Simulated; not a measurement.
# Br_Cl in Cd2P3Cl (C2/c), charge −1, part 2 of 2

Aim: the structure, spin and electronic states of Br_Cl in Cd2P3Cl (C2/c) with charge −1. The model is a cell of 24 host atoms with 1 Cl taken out and 1 Br put in.

Plane-wave PAW DFT, PBEsol; relaxation and single points of a defect supercell at fixed charge in a uniform background.

So far: The structure; Relaxation, PBEsol.

**3. Levels and charges at this geometry**

Level of this step: plane-wave PAW DFT, PBEsol; single point of a charged defect supercell on the structure relaxed with PBEsol; PAW set soft_1.

Defect states can disperse in a cell of this size, so the energy is taken again at a 2×2×2 shifted mesh, on the relaxed structure. This run also reports how far each state near the gap is spread, and the spin density at the nuclei.

The sampling is now a 2×2×2 shifted mesh.

qm1_M1.point/input.yaml

```yaml
crystal:
  checkpoint: "../qm1_M1.relax.run"
  host: checkpoint
total_charge: -1
basis:
  ecutwfc: 420
  xc_grid: 2
hamiltonian:
  xc: pbesol
  pseudopotentials: { kind: paw, paw: { folder: soft_1 }, xc_functional: pbe }
kpoints:
  mp_grid: { grid: [2, 2, 2], shift: [0.5, 0.5, 0.5] }
magnetization:
  spin_polarized: true
  initial_magnetization: 1
  spin_locking: { lock_magnetization: hard }
scf:
  occupations: { method: fermi_dirac, width: 0.01 }
  max_iter: 60
output:
  forces: true
  eigenvalues: true
  charged_corrections:
    epsilon: [[8.35, 0.0, -0.17], [0.0, 8.46, 0.0], [-0.17, 0.0, 9.96]]
    static_epsilon: [[13.72, 0.0, 0.71], [0.0, 12.22, 0.0], [0.71, 0.0, 18.47]]
    defect_position: [0.5, 0.363965, 0.25]
  eigenstates: { localisation: true }
  populations: true
  efg: {}
  band_densities: [{ bands: [v1, v1] }, { bands: [c1, c1] }]
  write_density: true
  write_potential: true
  volumetric_format: npy
checkpoint:
  read: "../qm1_M1.relax.run"
  write: "../qm1_M1.point.run"
  compress: false
  write_wavefunctions: false
  write_every: 100000
```

Started as:

```sh
> dft run input.yaml --threads 8 --pin off --max-ram 15073MiB --backend cpu --events-out ev --progress --plain --runs-dir out
```

Numbers of over 12 decimals in the logs are rounded to 6 here.

Output:

```text
[...]
crystal.checkpoint: the structure is that of <dir>, a `relax` run, at its step 13: its result, under pbesol at a charge of -1 e; 24 atoms read, 0 with a starting moment; crystal.structure_sha256 for this input is
Cd: output.efg is read without spin–orbit coupling, which moves field gradients at and beside such atoms by some per cent and up to a factor of two; PAW files take it under magnetization.noncollinear and magnetization.spin_orbit
[...]
Crystal: 24 atoms, lattice volume = 526.081 Å³
Basis set: ecut = 420 eV, 10285 PW (Γ), exchange–correlation on 108×120×108 points (8 copies of the dense FFT grid, shifted against one another)
Bands: 150, of which v1, the nominal top of the filled ones, is band 125 counted from 1 (124 counted from 0)
Symmetry: 1 space group operations
[...]
k-points: 4 of 8 (time reversal used)
[...]
Stability of the state it starts from, as read at its close in the collinear treatment: not read negative (Ritz values of 1 − χ₀K, real part plus size of imaginary part, from 1.1 to 1.3, by its mixing steps under no symmetry); [...]
Starting moments: Σ|m| = 1 μB on 24 of 24 sites; this step starts from the density that it was given
[...]
iter 1 solved again at ethr=8.44e-5 eV; its pass at ethr=3.10e-3 eV (dr2=2.10e-1 eV) is discarded
[...]
SCF iter   9: F=-80270.693879 eV  HF=-80270.693879 eV  |F-HF|=1.76e-9  |Δ(HF+E_count)|=   4.28e-8  Δρ=6.44e-7 (↑6.44e-7 ↓5.90e-7)  dr2=1.22e-8  dr2_m=8.67e-11  M=1.000 μB ∫|m|=1.008 μB  ethr=3.87e-11  ⟨swp⟩=10.0  Hψ=7595  notcnv=0
SCF 1 converged in 9 iterations: F = -80270.693879 eV  dr2 = 1.22e-8
[...]
SCF converged after 9 iterations
[...]
Magnetization: 1.0000 μB (125.0000 up, 124.0000 down)
Absolute magnetization: 1.0136 μB (∫|ρ↑−ρ↓|, with the PAW one-centre terms)
[...]
Per-site moments (μB) at R_I (Å): [(0.016229, 1.032765), (0.015588, 1.045226), (0.011254, 1.032159), [... 21 left out ...]
Free energy (F): -80270.693879 eV
[...]
Internal energy: -80270.689698 eV  (E = F + TS)
E sigma→0 (E₀):  -80270.691789 eV
Entropy (-TS):   -0.004181 eV (-0.174 meV/atom)
Fermi energy:    9.530417 (↑ 9.563397, ↓ 8.653981) eV
[...]
--- Forces (eV/Å), atoms counted from 1 ---
  atom   1  Cd    -0.13450148     0.05615920     0.04331860
  atom   2  Cd    -0.03756998    -0.06018810    -0.01142702
  atom   3  Cd     0.07113922    -0.02453229     0.02125777
  atom   4  Cd     0.07542430    -0.00595731    -0.02250805
  [... 1 atom left out ...]
  atom   6  Cd     0.07824148     0.06211492     0.01150789
  atom   7  Cd    -0.09974105     0.02851713    -0.01220429
  [... 3 atoms left out ...]
  atom  11  P      0.32425023     0.27570936     0.22642227
  [... 1 atom left out ...]
  atom  13  P      0.24401985    -0.29143826     0.18422151
  atom  14  P      0.48579041    -0.15286070    -0.02376097
  [... 7 atoms left out ...]
  atom  22  Br     0.05061214    -0.18628326    -0.37281381
  [... 2 atoms left out ...]
  max |Σ_I F_I| component: 1.61e-5 eV/Å
--- PAW observables at the nuclei: V_zz in 10²¹ V/m², potentials from the cell's mean, atoms counted from 1 ---
  atom   1  Cd V_zz =   -15.288319   η = 0.6454   by run symmetry: allowed
            electrostatic potential = -7704.706878 V   contact ρ = 1091751.575108 e/Å³   contact ρ_s (e/Å³): all electrons +3.266414, valence +3.254360
  atom   2  Cd V_zz =   -14.531196   η = 0.7775   by run symmetry: allowed
[...]
atom   3  Cd V_zz =   -16.924633   η = 0.7232   by run symmetry: allowed
[...]
atom   4  Cd V_zz =   -14.013987   η = 0.7771   by run symmetry: allowed
[...]
atom   6  Cd V_zz =   -13.375886   η = 0.7688   by run symmetry: allowed
[...]
atom   7  Cd V_zz =   -15.943864   η = 0.8096   by run symmetry: allowed
[...]
atom  11  P  V_zz =    -6.924637   η = 0.6936   by run symmetry: allowed
[...]
atom  13  P  V_zz =    -6.917199   η = 0.7045   by run symmetry: allowed
[...]
atom  14  P  V_zz =    -6.147004   η = 0.9494   by run symmetry: allowed
[...]
atom  22  Br V_zz =   -11.078651   η = 0.9969   by run symmetry: allowed
[...]
F Makov-Payne    = n/a  (the rows are of the electrons' constant alone; dft place-levels tells what screens the charge)
[...]
--- Band table (eV; the first three rows and the last of 8) ---
[...]
[... further k-points left out ...]
--- Löwdin populations: 24 sites ---
  site symbol       q [e]    m [muB]
     0     Cd     18.8784     0.0429
     1     Cd     18.8717     0.0371
     2     Cd     18.8784     0.0253
     3     Cd     18.8689     0.0449
  [... 1 atom left out ...]
     5     Cd     18.8652     0.0439
     6     Cd     18.8742     0.0326
  [... 3 atoms left out ...]
    10      P      5.4185     0.0465
  [... 1 atom left out ...]
    12      P      5.4125     0.0334
    13      P      5.4109     0.0307
  [... 7 atoms left out ...]
    21     Br      7.6206     0.0128
  [... 2 atoms left out ...]
  spilling = 0.010358 (of n_electrons = 249.000000)
--- Band densities, each state counted as filled ---
  window                                       electrons  max residual (eV)  cut levels
  bands: [v1, v1]                    1.000000 + 1.000000             4.7e-4           0
  bands: [c1, c1]                    1.000000 + 1.000000             4.2e-4           0
```

Elapsed: 25 s, on 8 threads of Arm Neoverse V2, shared host; peak memory 2.8 GiB; 3 min of CPU time.

Under PBEsol at a 2×2×2 shifted mesh the largest force component on this structure is 0.49 eV/Å, so it isn't at rest in these settings.

From eigenstates.tsv, first k-point; energies on the run's zero. The participation number counts the atoms that a state is spread over, of 24; bands count from 0.

```csv
spin,band,energy (eV),occupation,participation,largest share on,share
down,118,6.557,1.00,19.0,Br22,0.11
down,119,6.696,1.00,19.9,P11,0.09
down,120,6.907,1.00,19.1,P13,0.08
down,121,6.987,1.00,19.8,P18,0.09
down,122,7.439,1.00,19.3,P14,0.09
down,123,7.793,1.00,17.6,P16,0.09
down,124,9.512,0.00,22.3,Cd8,0.07
down,125,9.652,0.00,22.3,Cd7,0.06
down,126,9.880,0.00,21.5,P20,0.07
down,127,10.078,0.00,22.3,Cd4,0.06
down,128,10.213,0.00,18.5,P9,0.09
up,119,6.663,1.00,19.9,P11,0.09
up,120,6.875,1.00,19.2,P13,0.08
up,121,6.953,1.00,19.8,P18,0.09
up,122,7.401,1.00,19.4,P14,0.09
up,123,7.756,1.00,17.7,P16,0.09
up,124,9.415,1.00,22.2,Cd8,0.07
up,125,9.590,0.07,22.2,Cd7,0.06
up,126,9.813,0.00,21.7,P20,0.07
up,127,10.029,0.00,22.3,Cd4,0.06
up,128,10.163,0.00,18.4,P9,0.09
up,129,10.292,0.00,18.6,P10,0.09
```

Valence electrons by atom (Löwdin), nearest atoms first, with the excess over far atoms of the same element, which can also hold differences between inequivalent host sites (the log counts sites from 0):

```csv
atom,distance from the centre (Å),electrons,excess
Br22,0.56,7.621,-
Cd2,2.67,18.872,-0.002
Cd3,2.79,18.878,0.004
Cd1,3.37,18.878,0.004
Cd4,3.41,18.869,-0.005
Cd6,3.62,18.865,-0.009
Cd7,3.62,18.874,0.000
P14,3.70,5.411,0.020
```

The atoms' spheres hold 0.39 of the 1 μB, none over 0.03 μB.

Contact couplings A = (2/3) μ0 ge μB gN μN ρs / (2S h), for each element's most abundant magnetic isotope:

```csv
atom,isotope,distance from the centre (Å),contact spin density (e/Å³),A (MHz)
Cd4,111Cd,3.41,4.92,-693.8
Cd6,111Cd,3.62,4.89,-689.7
Cd8,111Cd,5.94,4.56,-644.0
Cd2,111Cd,2.67,4.24,-598.2
Cd1,111Cd,3.37,3.27,-460.8
Cd5,111Cd,6.06,2.89,-408.3
Cd7,111Cd,3.62,2.86,-403.0
P20,31P,4.03,1.28,343.1
P18,31P,3.96,1.25,335.5
Cd3,111Cd,2.79,2.21,-311.4
```

Spin density in the ab plane at fractional z = 0.250, through the centre, with atoms of Cd and P and Cl within 0.45 Å of it.

Ten even steps from '_' (-0.07 × 1e-2 e/Å³) to '@' (1.07 × 1e-2 e/Å³), each cell a mean:
```
....::::::----::::............::::..........
::==--::::----::......::....::::::......::::
++**--..::----::....====--::::::::::....--**
@@**::..::----....::==----::::------..__::##
**--....--++==::..====::::..::==++==--....==
......::++****--..++@@**--..::++****==::____
__..::--::--==--..==%%##--..::====------..__
....::::__::........----....::::____..--::..
....::::....____........__..::..______::::..
........______......______..::::..__..::....
..__................______..................
......::::::::::....________................
......::----::::::::..__....................
::....::--::::::::--....::..............::--
**::....::::....::--::::--............::==**
==--....::::......::====::......::::..::==++
::==::..::--::..__..::::..__..::----::..::::
==++::..--==--::..__..____..::==++++--....::
----::::--::::::....______..::::::====::..::
......::....__......____..::::__....--::....
........__..__......__....::::____..::::....
......::..____......__....::::..__..::::....
......::::::::::............::::::::::......
__....::::----::............::::::::......__
```
Columns run along a (8.0 Å), rows up along b (9.0 Å). Atoms in or near the plane, at fractional coordinates: Cd at (0.25, 0.66), Cd at (0.74, 0.15), Cd at (0.24, 0.15), Cd at (0.76, 0.66), P at (0.99, 0.31), P at (0.50, 0.81), Cl at (0.00, 0.88).

Electrostatic potential energy in the ab plane at fractional z = 0.250, through the centre, with atoms of Cd and P and Cl within 0.45 Å of it. With pseudopotentials it is smooth inside the atoms' cores, unlike the true potential.

Values in eV, 13 rows by 16 columns, each cell a mean:
```
 -9   2  11  11  11  11  10   8   7   9  11  11  12  12   9  -2
-30 -14   9  12  11  10   2 -18 -24  -8   8  11  12  12   4 -22
 -7   3   9   7   6   7  -7 -35 -37 -24   5   8   7   8   8  -1
 11   9  -3 -14 -15  -4   3  -9 -14  -2   3  -9 -15  -9   5  10
 11   7 -10 -21 -22 -11   7  10  10   9   0 -16 -22 -16   1  10
 11  10   3  -6  -7   2  10  11  12  11   7  -1  -7  -2   8  11
 10  10  10  10  10  10   8   3   4   9  11  10  10  10  10  10
 -4   5  10  11  12  10  -4 -29 -29  -3  10  12  12  11   7  -2
-36 -17   7  10  11  10   0 -21 -21   0  10  11  11   9  -9 -34
-31 -11   5   1  -1   4   9   8   8   9   5  -2  -1   5  -5 -28
  4   6  -4 -18 -20 -12   6  11  11   7 -10 -20 -19  -7   6   5
 11   9  -3 -16 -19 -10   6  11  11   8  -6 -17 -16  -3   9  11
 11  11   8   3   2   6  10  11  11  10   8   4   5   9  11  12
```
Columns run along a (8.0 Å; values clipped at the 3rd and 97th percentile), rows up along b (9.0 Å). Atoms in or near the plane, at fractional coordinates: Cd at (0.25, 0.66), Cd at (0.74, 0.15), Cd at (0.24, 0.15), Cd at (0.76, 0.66), P at (0.99, 0.31), P at (0.50, 0.81), Cl at (0.00, 0.88).

Valence density in the ab plane at fractional z = 0.250, through the centre, with atoms of Cd and P and Cl within 0.45 Å of it. It is the smooth field of the valence electrons, not physical close to the nuclei.

Values in e/Å³, 13 rows by 16 columns, each cell a mean:
```
 1  1  0  0  0  0  0  0  0  0  0  0  0  0  0  1
 2  1  0  0  0  0  0  1  1  0  0  0  0  0  1  1
 1  1  0  0  0  0  1  1  0  1  0  0  0  0  0  1
 0  0  1  4  4  1  0  1  1  1  0  2  4  2  0  0
 0  0  2 10 10  2  0  0  0  0  1  4 10  4  0  0
 0  0  0  1  2  0  0  0  0  0  0  1  2  1  0  0
 0  0  0  0  0  0  0  0  0  0  0  0  0  0  0  0
 0  0  0  0  0  0  1  1  1  1  0  0  0  0  0  0
 0  1  0  0  0  0  1  1  1  1  0  0  0  0  1  0
 1  1  0  1  1  0  0  0  0  0  0  1  1  0  1  1
 0  0  1  6  8  2  0  0  0  0  2  8  7  1  0  0
 0  0  1  5  7  2  0  0  0  0  1  5  4  1  0  0
 0  0  0  0  0  0  0  0  0  0  0  0  0  0  0  0
```
Columns run along a (8.0 Å), rows up along b (9.0 Å). Atoms in or near the plane, at fractional coordinates: Cd at (0.25, 0.66), Cd at (0.74, 0.15), Cd at (0.24, 0.15), Cd at (0.76, 0.66), P at (0.99, 0.31), P at (0.50, 0.81), Cl at (0.00, 0.88).

**4. Single point**

The energy is taken again at a 2×2×2 shifted mesh, on the same structure.

qm1_M1.s4/input.yaml, as its differences from qm1_M1.point/input.yaml of step 3:

```diff
@@ -19,2 +19,3 @@
   max_iter: 60
+  eigensolver: { kind: davidson }
 output:
@@ -26,12 +27,4 @@
     defect_position: [0.5, 0.363965, 0.25]
-  eigenstates: { localisation: true }
-  populations: true
-  efg: {}
-  band_densities: [{ bands: [v1, v1] }, { bands: [c1, c1] }]
-  write_density: true
-  write_potential: true
-  volumetric_format: npy
 checkpoint:
-  read: "../qm1_M1.relax.run"
-  write: "../qm1_M1.point.run"
+  write: "../qm1_M1.s4.run"
   compress: false
```

Output:

```text
[...]
Crystal: 24 atoms, lattice volume = 526.081 Å³
Basis set: ecut = 420 eV, 10285 PW (Γ), exchange–correlation on 108×120×108 points (8 copies of the dense FFT grid, shifted against one another)
Bands: 150, of which v1, the nominal top of the filled ones, is band 125 counted from 1 (124 counted from 0)
Symmetry: 1 space group operations
[...]
k-points: 4 of 8 (time reversal used)
[...]
Starting moments: Σ|m| = 1 μB on 24 of 24 sites
[...]
SCF iter   1: F=—  HF=-80277.563290 eV  |F-HF|=—  |Δ(HF+E_count)|=         —  Δρ=2.45e-2 (↑2.45e-2 ↓2.45e-2)  dr2=2.99e1  dr2_m=1.13e-2  M=1.000 μB ∫|m|=1.000 μB  β_m=0.30  ethr=1.20e-2  ⟨swp⟩=3.2  Hψ=5907  notcnv=0
[...]
spin=Collinear: Kerker preconditioning applied to the charge; magnetization (m = ρ↑ − ρ↓) channel mixes plain (no charge-response kernel on spin).
[...]
E sigma→0 (E₀):  -80270.691789 eV
Entropy (-TS):   -0.004181 eV (-0.174 meV/atom)
Fermi energy:    9.530428 (↑ 9.563407, ↓ 8.653990) eV
[...]
--- Forces (eV/Å), atoms counted from 1 ---
  atom   1  Cd    -0.13448975     0.05615787     0.04331504
  atom   2  Cd    -0.03756421    -0.06018368    -0.01142069
  atom   3  Cd     0.07113159    -0.02453417     0.02120136
  atom   4  Cd     0.07542906    -0.00594179    -0.02251433
  [... 1 atom left out ...]
  atom   6  Cd     0.07826062     0.06210249     0.01151590
  atom   7  Cd    -0.09974979     0.02850554    -0.01216282
  [... 3 atoms left out ...]
  atom  11  P      0.32425715     0.27572894     0.22642498
  [... 1 atom left out ...]
  atom  13  P      0.24402113    -0.29144768     0.18422125
  atom  14  P      0.48578495    -0.15285454    -0.02375594
  [... 7 atoms left out ...]
  atom  22  Br     0.05060476    -0.18628287    -0.37280797
  [... 2 atoms left out ...]
  max |Σ_I F_I| component: 1.51e-5 eV/Å
[...]
--- Band table (eV; the first three rows and the last of 8) ---
[...]
[... further k-points left out ...]
[key lines of the parts left out:]
SCF converged after 13 iterations
Magnetization: 1.0000 μB (125.0000 up, 124.0000 down)
Free energy (F): -80270.693879 eV
```

Elapsed: 28 s, on 8 threads; peak memory 3 GiB; 3.6 min of CPU time.

Under PBEsol at a 2×2×2 shifted mesh the largest force component on this structure is 0.49 eV/Å, so it isn't at rest in these settings.

The atoms' spheres hold 0.39 of the 1 μB, none over 0.03 μB.

**5. Single point**

The energy is taken again at a 2×2×2 shifted mesh, on the same structure.

qm1_M1.s5/input.yaml, as its differences from qm1_M1.s4/input.yaml of step 4:

```diff
@@ -19,3 +19,3 @@
   max_iter: 60
-  eigensolver: { kind: davidson }
+  mixing: { algorithm: broyden }
 output:
@@ -28,3 +28,3 @@
 checkpoint:
-  write: "../qm1_M1.s4.run"
+  write: "../qm1_M1.s5.run"
   compress: false
```

Output:

```text
[...]
Warning: This run holds its total moment fixed (magnetization.spin_locking.lock_magnetization: hard) and mixes its density by anderson or broyden (scf.mixing.algorithm, typed or taken by auto). [...]
[...]
Crystal: 24 atoms, lattice volume = 526.081 Å³
Basis set: ecut = 420 eV, 10285 PW (Γ), exchange–correlation on 108×120×108 points (8 copies of the dense FFT grid, shifted against one another)
Bands: 150, of which v1, the nominal top of the filled ones, is band 125 counted from 1 (124 counted from 0)
Symmetry: 1 space group operations
[...]
k-points: 4 of 8 (time reversal used)
[...]
Starting moments: Σ|m| = 1 μB on 24 of 24 sites
[...]
E sigma→0 (E₀):  -80270.691789 eV
Entropy (-TS):   -0.004181 eV (-0.174 meV/atom)
Fermi energy:    9.530420 (↑ 9.563401, ↓ 8.653987) eV
[...]
--- Forces (eV/Å), atoms counted from 1 ---
  atom   1  Cd    -0.13449027     0.05616868     0.04332168
  atom   2  Cd    -0.03757849    -0.06017212    -0.01143117
  atom   3  Cd     0.07113877    -0.02452738     0.02123888
  atom   4  Cd     0.07541863    -0.00594394    -0.02251660
  [... 1 atom left out ...]
  atom   6  Cd     0.07824514     0.06210728     0.01151588
  atom   7  Cd    -0.09973488     0.02851828    -0.01218638
  [... 3 atoms left out ...]
  atom  11  P      0.32426033     0.27571468     0.22642133
  [... 1 atom left out ...]
  atom  13  P      0.24402326    -0.29144511     0.18422160
  atom  14  P      0.48579971    -0.15285252    -0.02375850
  [... 7 atoms left out ...]
  atom  22  Br     0.05060666    -0.18628388    -0.37281450
  [... 2 atoms left out ...]
  max |Σ_I F_I| component: 1.53e-5 eV/Å
[...]
--- Band table (eV; the first three rows and the last of 8) ---
[...]
[... further k-points left out ...]
[key lines of the parts left out:]
SCF converged after 20 iterations
Magnetization: 1.0000 μB (125.0000 up, 124.0000 down)
Free energy (F): -80270.693879 eV
```

It took 26 s on 8 threads; peak memory 2.8 GiB; 3.3 min of CPU time.

Under PBEsol at a 2×2×2 shifted mesh the largest force component on this structure is 0.49 eV/Å, so it isn't at rest in these settings.

The atoms' spheres hold 0.39 of the 1 μB, none over 0.03 μB.

**6. A series in threads**

qm1_M1.s0/input.yaml, as its differences from qm1_M1.s5/input.yaml of step 5:

```diff
@@ -19,3 +19,2 @@
   max_iter: 60
-  mixing: { algorithm: broyden }
 output:
@@ -28,3 +27,3 @@
 checkpoint:
-  write: "../qm1_M1.s5.run"
+  write: "../qm1_M1.s0.run"
   compress: false
```

Single points on the same structure, on Arm Neoverse V2, shared host:

```csv
setting,threads,energy less the last (eV),largest force (eV/Å),SCF cycles,time,peak memory (GiB)
1,1,0.0000,0.489,13,2.4 min,1.2
2,2,0.0000,0.489,13,75 s,1.3
4,4,0.0000,0.489,13,38 s,1.8
8,8,0.0000,0.489,13,20 s,2.9
```

From the caveats of place-levels on the PBEsol run of this state at a 2×2×2 shifted mesh, each cut to its opening words:

- charge −1 (1 μB): it parts from the run at its places by a charge that spreads by about 3.1 Å along one vector (1.3 Å or more is wide), by its potential at epsilon [[8.35, 0, [...]
- charge −1 (1 μB): a band-filling correction moves a carrier to the host's band edge, which changes its energy by -0.609 eV
- charge −1 (1 μB): the host's ions (past the first shell or, of a walk that freed a part, those that it held) aren't shown at rest: they stand up to 0.518 Å off their sites, 0.88 [...]
- charge −1 (1 μB): its moments are held at its close (magnetization.spin_locking), by a field of 0.025 eV a Bohr magneton, and its energy and levels are of the state that this [...]

**7. Summary of results**

* charge: −1
* total moment: 1.00 μB, locked in the input
* energy gained in the first finished relaxation of this state as set up: 0.29 eV, from the randomly displaced start
* largest displacement from the ideal sites: 0.56 Å
* neighbours of Br22: Cd 2.85, Cd 2.96, Cd 3.14, Cd 3.23, P 3.41, Cd 3.44 Å
* move of Br22 off its site: 0.56 Å
* states at the filling edge: filled in part

What this shows: At charge −1 the cell relaxes by 0.29 eV from its start (a figure that depends in part on that start) in its first finished relaxation; after the last one (PBEsol) atoms stand up to 0.56 Å from the ideal sites. place-levels (PBEsol) holds charge −1 at 1 μB, and puts (0/−1) at 1.47 eV (with band filling) above the valence top, with a gap of 1.05 eV. The energy fell by 0.286 eV from the randomly displaced start; against the sites as typed, Br22 ends farthest off, by 0.56 Å, once the mean shift is taken out. Under PBEsol at a 2×2×2 shifted mesh the largest force component on this structure is 0.49 eV/Å, so it isn't at rest in these settings. Against a neutral run at the same places, place-levels reads the difference in charge as wide (3.11 Å where it is widest against the cell, wide from 1.28 Å); the carrier so read can be that of either run. Under PBEsol at a 2×2×2 shifted mesh, some levels at the filling edge are filled in part, under a smearing of 0.01 eV. Under PBEsol at a 2×2×2 shifted mesh, the place-levels run that reads this state adds a band-filling term of -0.61 eV, which it does where it finds carriers beyond a band edge of the host. Under PBEsol the spin or a carrier reads as spread out; as far as it is, those hyperfine couplings shrink as the cell grows and aren't those of a centre alone. Keep in mind: the images are only 7.5 Å apart; PBEsol makes the gap too small and tends to spread out bound carriers; spin–orbit coupling, which can matter with heavy atoms, is left out; force components of up to 0.49 eV/Å remain in a run at the final settings.

[Logs are printed without paths, hosts, clocks, repeated set-up lines and the standing remarks that a program may print on its own settings, such as how far it seeks lower states.]

[Hosts, paths, dates, database ids (printed as entryN), source tags and the programs' standing remarks are cut or masked in the printed files.]

[A defect's name tells the site on which it was built; relaxed atoms can leave that site.]

[For some hosts the program warned that the k-mesh of the response run may be too coarse for force constants and the static dielectric constant; such warnings are not shown here.]
